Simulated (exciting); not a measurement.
Consider NaCl, space group Fm-3m.

```cif
data_structure
_symmetry_space_group_name_H-M 'P 1'
_symmetry_Int_Tables_number 1
_cell_length_a 3.9739
_cell_length_b 3.9739
_cell_length_c 3.9739
_cell_angle_alpha 60.000
_cell_angle_beta 60.000
_cell_angle_gamma 60.000
_cell_volume 44.38
loop_
_atom_site_label
_atom_site_type_symbol
_atom_site_fract_x
_atom_site_fract_y
_atom_site_fract_z
_atom_site_occupancy
Cl1 Cl 0.50000 0.50000 0.50000 1
Na2 Na 0.00000 0.00000 0.00000 1
```

Absorber: atom 2, with 6 Cl at 2.81 Å (octahedral, site symmetry m-3m). Method: exciting, all-electron LAPW+lo, PBEsol, exchange and screened direct term (singlet BSE), 5×5×5 shifted k points, 18 conduction bands, |G+q| up to 3 bohr⁻¹, full RPA screening with nempty = 39, Lorentzian half width 0.45 eV.

The database entry behind the starting cell differs from later determinations by our own check (an axis about 0.4 % short against later determinations), so it need not match the best structure at ambient conditions.

What does the Na K spectrum look like, and is there a bound core exciton?

Bound core exciton? Undecided on this mesh: the first bright state (over 5 % of the brightest) lies at -0.45 eV from the Kohn–Sham onset and at -0.71 eV from the lowest bare transition of its own mesh; weaker or dark states reach down to -1.91 eV. Maxima (height): 0.3 eV (1.00), 3.0 eV (0.69), 7.7 eV (0.26) and 10.2 eV (0.35).

Energy from the Kohn–Sham onset, core level to the lowest empty state found on the meshes used; Im ε in relative units:

```
E (eV)  Im ε
  -4.0  0.02
  -3.5  0.03
  -3.0  0.03
  -2.5  0.05
  -2.0  0.06
  -1.5  0.10
  -1.0  0.18
  -0.5  0.41
   0.0  0.89
   0.5  0.91
   1.0  0.61
   1.5  0.53
   2.0  0.57
   2.5  0.60
   3.0  0.69
   3.5  0.50
   4.0  0.37
   4.5  0.34
   5.0  0.33
   5.5  0.26
   6.0  0.20
   6.5  0.19
   7.0  0.21
   7.5  0.25
   8.0  0.24
   8.5  0.20
   9.0  0.23
   9.5  0.31
  10.0  0.35
  10.5  0.34
  11.0  0.32
  11.5  0.28
  12.0  0.24
  12.5  0.20
  13.0  0.18
  13.5  0.17
  14.0  0.18
  14.5  0.17
  15.0  0.17
  15.5  0.15
  16.0  0.14
  16.5  0.14
  17.0  0.14
  17.5  0.15
  18.0  0.18
  18.5  0.22
  19.0  0.23
```

With 125 k points the binding energies are rough. The kernel cutoff is low for a compact core orbital, so the effect of exchange is a lower bound. The zero comes from the unshifted 4×4×4 ground-state mesh; it is exact only where the band minimum lies on that mesh. The Kohn–Sham onset, 1028 eV, is no photon energy (tabulated edge of the element: 1070.8 eV): the scale needs a rigid shift. No quasiparticle correction widens the gap or stretches the bands. Vibrations and energy-dependent lifetimes are left out. The structure is a published determination, not relaxed.

Measured cost of this study's runs, whether or not they are used above (exciting, PBEsol, LAPW, NaCl, 2 atoms), all on 4 MPI ranks of Arm Neoverse V1, shared host:

| run | k-mesh | empty bands | runs | wall time |
| --- | --- | --- | --- | --- |
| SCF | 4×4×4 | – | 2 | 12 to 14 s each |
| core-level BSE | 5×5×5 | 18 | 1 | 12 min |

Each time is that of one step. Some steps read the files of earlier runs, which need not all be listed here.

[Banner, clock and machine lines of the logs are left out without a mark of their own.]

[Logs are printed without paths, hosts, clocks, repeated set-up lines and the standing remarks that a program may print on its own settings, such as how far it seeks lower states.]

[Hosts, paths, dates, database ids (printed as entryN), source tags and the programs' standing remarks are cut or masked in the printed files.]
